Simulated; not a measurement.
# EuO (Fm-3m): thermal expansion under pressure, part 4 of 4

Aim: how pressure changes the thermal expansion of EuO.

DFT PBE+U, scalar-relativistic, plane waves, PAW.

So far, principal linear expansion coefficients at 298 K (× 1e-6/K): step 7 (phonons on strained cells) 14.8.

### Step 10. Phonons on strained cells, pressure 10 GPa

Thermal expansion follows from how the free energy of the vibrations (and of the electrons in a metal) changes with strain, so the program makes strained cells, their phonons and a fit in one run.

Contents of input.yaml:

```yaml
crystal:
  lattice:
    - [0.0, 2.5088258717, 2.5088258717]
    - [2.5088258717, 0.0, 2.5088258717]
    - [2.5088258717, 2.5088258717, 0.0]
  atoms:
    - { symbol: Eu, position: [0.0, 0.0, 0.0], spin: -7.39 }
    - { symbol: O, position: [0.5, 0.5, 0.5] }
kpoints:
  mp_grid: { grid: [12, 12, 12] }
hamiltonian:
  xc: pbe
  hubbard:
    sites: [{ species: Eu, l: f, u_eff: 6.0 }]
    projectors: ortho-atomic
scf:
  occupations: { method: gaussian, width: 0.01 }
  lower_state_search: "off"
  convergence: { dr2_threshold: 1.0e-10 }
output:
  eigenvalues: true
  populations: true
magnetization:
  spin_polarized: true
phonons:
  method: dfpt
  qmesh: [4, 4, 4]
  temperatures: { t_max: 1200.0, t_step: 50 }
  thermal_expansion: { pressure: 10.0 }
```

On the command line:

```
$ dft run input.yaml --threads 8 --pin off --max-ram 16384MiB --backend cpu --events-out ev --progress --plain --runs-dir out
```

Numbers of over 12 decimals in the logs are rounded to 6 here.

Output:

```text
The last accepted step is kept in <dir> (removed where the run ends without a failure and the disk answers)
Engine: dft, aarch64-unknown-linux-gnu
Pseudopotentials: kind: paw
Pseudopotential: Eu, paw, valence charge 17, recommended cutoff 420 eV (normal), Eu.paw
Pseudopotential: O, paw, valence charge 6, recommended cutoff 420 eV (normal), O.paw
Functional definition: PBE
  parameter kappa = 0.804
  parameter beta = 0.066725
  exchange = pbe_x(kappa = kappa, mu = beta*pi^2/3)
  correlation = pbe_c(beta = beta)
Crystal: 2 atoms, lattice volume = 31.582 Å³
Basis set: ecut = 487.2 eV, 749 PW (Γ), exchange–correlation on 54×54×54 points (8 copies of the dense FFT grid, shifted against one another)
Bands: 20, of which v1, the nominal top of the filled ones, is band 12 counted from 1 (11 counted from 0)
Symmetry: 48 space group operations
Space group: Fm-3m (ITA 225), of the structure as read, at distance tolerance 3.2e-5 Å
Magnetic group: BNS 225.116 (UNI 1618), of the structure as read, at distance tolerance 3.2e-5 Å
k-points: 72 of 1728
Non-local potential: Eu, projectors of the file, l = 0: 3, l = 1: 2, l = 2: 2, l = 3: 3
Non-local potential: O, projectors of the file, l = 0: 2, l = 1: 2, l = 2: 1
PAW form: soft (Blöchl's): semilocal exchange-correlation on the pseudo side does not see the compensation charge
PAW one-centre angular grid: Eu, 590 points (default); XC on 64 Gauss nodes
PAW one-centre angular grid: O, 110 points (default); XC on 64 Gauss nodes
Initial density: superposition of atomic densities (chi_scale 0.1, normalization cell)
Starting moments: Σ|m| = 7.39 μB on 1 of 2 sites
Initial wavefunctions: pseudopotential atomic-orbital guess
Functional: x = pbe(κ = 0.804, μ = 0.219515), c = pbe(β = 0.066725)
SCF iter   1: F=—  HF=-9335.514040 eV  |F-HF|=—  |Δ(HF+E_count)|=         —  Δρ=3.50e-1 (↑2.74e-1 ↓3.50e-1)  dr2=6.91e0  dr2_m=2.70e1  M=-7.000 μB ∫|m|=7.220 μB  β_m=1.00  ethr=3.10e-3  ⟨swp⟩=5.9  Hψ=11860  notcnv=0
preconditioner: auto → none  [insulator: Δε(μ)=1.392 eV  Ē_g=15.550 eV  σ=0.010 eV  W_gap=1.00  n_scr=14 (ndim 8)  ℏωp=30.3 eV  f_vac=0.000  D(μ)=0.00/eV (n_scr^D=0)  ε∞_Penn≈4.8]
SCF iter   2: F=—  HF=-9328.266660 eV  |F-HF|=—  |Δ(HF+E_count)|=    7.25e0  Δρ=5.09e-2 (↑3.14e-2 ↓5.09e-2)  dr2=3.55e-1  dr2_m=3.67e-1  M=-7.000 μB ∫|m|=7.222 μB  β_m=1.00  ethr=3.10e-3  ⟨swp⟩=3.2  Hψ=8255  notcnv=0  defer=177
SCF iter   3: F=—  HF=-9331.153620 eV  |F-HF|=—  |Δ(HF+E_count)|=    2.89e0  Δρ=1.63e-2 (↑1.15e-2 ↓1.63e-2)  dr2=1.24e-1  dr2_m=1.08e-2  M=-7.000 μB ∫|m|=7.205 μB  β_m=1.00  ethr=1.54e-3  ⟨swp⟩=2.9  Hψ=5793  notcnv=0  defer=179
[...]
Magnetization: -7.0000 μB (8.0000 up, 15.0000 down)
Absolute magnetization: 7.2029 μB (∫|ρ↑−ρ↓|, with the PAW one-centre terms)
Spin contamination: 0.0152 ħ² per cell (⟨S²⟩ above its minimum at these occupations)
Per-site moments (μB) at R_I (Å): [(-6.721537, 1.034891), (0.087708, 1.034891)]
Free energy (F): -9336.447369 eV
Harris-Foulkes:  -9336.447369 eV  (|F-HF|=0.00e0)
Internal energy: -9336.447369 eV  (E = F + TS)
E sigma→0 (E₀):  -9336.447369 eV
Fermi energy:    14.102425 eV
--- Per-component energies (eV) ---
  E_band       = 81.773302
  E_kinetic    = 531.032357
  E_local      = -1875.802954  (includes V_loc(G=0)·N_el)
  E_nonlocal   = 526.009511
  E_hartree    = 741.018317
  E_xc         = -253.658903
  E_vxc        = -300.593827  (∫ρ·V_xc dr)
  E_hubbard    = 0.326274  (on-site DFT+U / exact-exchange correction)
  E_vhub       = -20.154825  (the Hubbard potential's part of the band-sum identity)
  E_paw        = -6548.272947  (= ΣΔE_a)
  E_vpaw       = -260.754843  (= ΣTr[D̂ρ^β])
  E_aug_tail   = 0.001232  (compensation charges beyond the density's cutoff)
  E_ewald      = -2457.100255
  E_smearing   = -0.000000  (= −TS)
  E_closure    = 0.000000  (closes the sum)
  Σ components = -9336.447369   (vs F -9336.447369, Δ=0.00e0)
--- Forces (eV/Å), atoms counted from 1 ---
  atom   1  Eu    -0.00000000     0.00000000     0.00000000
  atom   2  O      0.00000000    -0.00000000     0.00000000
  max |Σ_I F_I| component: 1.73e-28 eV/Å
--- Stress (GPa, compression-positive) ---
       10.005176       0.000000       0.000000
        0.000000      10.005176      -0.000000
       -0.000000      -0.000000      10.005176
  P = ⅓ Tr σ = 10.0052 GPa (100.052 kbar)
--- Band table (eV; the first three rows and the last of 144) ---
  k-point 0 ↑: bands = [... 8 lower, 16.3706, 18.1397, 18.1397, 18.1397, 20.6888, 20.6888, 22.1661, 23.9993, ... 4 higher]
  k-point 1 ↑: bands = [... 8 lower, 16.7259, 18.0285, 18.2914, 18.2914, 20.9051, 20.9051, 22.4355, 23.9822, ... 4 higher]
  k-point 2 ↑: bands = [... 8 lower, 17.5971, 17.9154, 18.7300, 18.7300, 21.4920, 21.4920, 22.9720, 23.9342, ... 4 higher]
  k-point 71 ↓: bands = [... 8 lower, 13.0591, 13.0591, 13.1863, 13.1863, 13.2684, 13.2964, 13.3817, 17.3766, ... 4 higher]
Occupation matrices written to <dir>
── thermal expansion: 3 new cells, 3 in all ──
thermal expansion: relaxation of cell 2
thermal expansion: relaxation of cell 3
── thermal expansion: 2 new cells, 5 in all ──
thermal expansion: relaxation of cell 4
thermal expansion: electrons of cell 4
thermal expansion: phonons of cell 4
thermal expansion: relaxation of cell 5
thermal expansion: electrons of cell 1
thermal expansion: electrons of cell 2
thermal expansion: electrons of cell 3
thermal expansion: electrons of cell 5
thermal expansion: phonons of cell 5
── thermal expansion: 5 new cells, 10 in all ──
thermal expansion: relaxation of cell 6
thermal expansion: relaxation of cell 7
thermal expansion: relaxation of cell 8
thermal expansion: relaxation of cell 9
thermal expansion: relaxation of cell 10
thermal expansion: electrons of cell 6
thermal expansion: electrons of cell 7
thermal expansion: electrons of cell 8
thermal expansion: electrons of cell 9
thermal expansion: electrons of cell 10
thermal expansion: phonons of cell 6
thermal expansion: phonons of cell 7
[key lines of the parts left out:]
SCF converged after 16 iterations
```

Elapsed: 22 min, on 8 threads of Arm Neoverse V2, shared host; peak memory 5.5 GiB.

The run was cut off at its time limit.

### Step 11. Results

```json
{
 "settings of these figures": "PBE+U, 487.2 eV, k 12×12×12, q 4×4×4, 2 GPa",
 "volume expansion coefficient at 298 K": "44.45 1e-6/K",
 "C_P at 298 K": "23.50 J/mol-atom/K",
 "entropy at 298 K": "32.45 J/mol-atom/K",
 "isothermal bulk modulus at 298 K": "86.57 GPa",
 "Grüneisen parameter at 298 K": "1.739",
 "volume at 298 K": "17.24 Å³/atom",
 "principal linear expansion coefficients at 298 K": "14.82, 14.82, 14.82 1e-6/K"
}
```

What this shows: Near room temperature and at 2 GPa EuO expands by 44.5 × 10⁻⁶/K in volume by PBE+U, with C_P = 23.5 J/(mol K) per mole of atoms and B_T = 86.6 GPa. Between 298.15 and 1200 K the bulk modulus falls by 42 % and the Grüneisen parameter grows; in this range the quasi-harmonic approximation, which lacks anharmonicity at fixed volume, tends to overshoot. C_P at room temperature is 94 % of the classical 3R an atom; C_V is 92 %, and the rest is expansion work. The program's search for a lower electronic state was switched off, so the magnetic state used is not shown to be the lowest. The magnetic or orbital state was not searched exhaustively and may not be the lowest.

[Logs are printed without paths, hosts, clocks, repeated set-up lines and the standing remarks that a program may print on its own settings, such as how far it seeks lower states.]

[Hosts, paths, dates, database ids (printed as entryN), source tags and the programs' standing remarks are cut or masked in the printed files.]

[A step with changed settings may run another functional than the one named; its input shows which.]
